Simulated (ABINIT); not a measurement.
Two runs on Cs2Se (R-3m).

The structure is trigonal, space group R-3m (No. 166). The conventional cell has a = 5.978 Å, b = 5.978 Å, c = 14.614 Å, α = 90.00°, β = 90.00°, γ = 120.00°. Nearest to Cs lie 4 Se at 3.66 Å. Nearest to Se lie 8 Cs at 3.66 Å. Farther neighbours and most contacts between anions are not listed.

```
Cs Se
1.0
     2.98895    1.72567    4.87140
    -2.98895    1.72567    4.87140
     0.00000   -3.45134    4.87140
Cs Se
2 1
Cartesian
  0.0000 0.0000 10.9526
  0.0000 0.0000 3.6616
  0.0000 0.0000 0.0000
```

The cell and positions are those that the Materials Project relaxed with its own functionals (PBE, PBE+U or r2SCAN), kept fixed. Spin-orbit coupling is left out unless a run names it.

The first (ABINIT, G0W0 on LDA, norm-conserving files, 2×2×2 mesh, 120 bands, screening to 106.1 eV, Godby-Needs plasmon pole) moved the gap on the mesh from 1.54 eV to 2.48 eV.

Q: What gap does the second give (ABINIT, evGW on LDA, norm-conserving files, 2×2×2 mesh, 120 bands, screening to 106.1 eV, Godby-Needs plasmon pole, carried to self-consistency)?

2.93 eV, that is +0.44 eV from the first. Updating W too weakens the screening and widens the gap further.

The 2×2×2 mesh is coarse for this cell, which bears on the long-range parts of exchange and screening.

In the updated screening the q = 0 part is built from Kohn-Sham bands under a rigid shift, the other q from the quasiparticle levels.

Wall times in the study that this comes from, which may hold more runs than are used here (ABINIT, LDA, Cs2Se, 3 atoms, cutoff 48 Ha), all on 4 MPI ranks of Arm Neoverse V1, shared host:

| run | k-mesh | bands | screening cutoff | frequencies | runs | wall time |
| --- | --- | --- | --- | --- | --- | --- |
| SCF | 4×4×4 | – | – | – | 1 | 2 min |
| states at fixed density | 2×2×2 | 132 | – | – | 1 | 94 s |
| screening | 2×2×2 | 120 | 3.9 Ha | plasmon pole | 1 | 41 s |
| G0W0 self-energy | 2×2×2 | 120 | 3.9 Ha | plasmon pole | 1 | 14 s |
| screening, one cycle | 2×2×2 | 120 | 3.9 Ha | plasmon pole | 6 | 16 to 30 s each |
| evGW self-energy, one cycle | 2×2×2 | 120 | 3.9 Ha | plasmon pole | 3 | 75 s each |

Each time is that of one step. Some steps read the files of earlier runs, which need not all be listed here.

[Paths, hosts, dates, memory and timing lines, banners, echoed tables and standing remarks are left out of the program output.]

[Logs are printed without paths, hosts, clocks, repeated set-up lines and the standing remarks that a program may print on its own settings, such as how far it seeks lower states.]

[Runs of the session that timed out or met a known fault of the program may be left out.]

[Hosts, paths, dates, database ids (printed as entryN), source tags and the programs' standing remarks are cut or masked in the printed files.]

[G0W0 gaps are taken among the corrected bands and points alone; a level outside them can change the order at an edge.]

[Where the unnamed code stands beside ABINIT at settings called matched, ABINIT's density can come from a denser mesh and the files from another edition; pairs whose starting gaps differed by over 0.03 eV were left out, so agreement reads better than it is.]
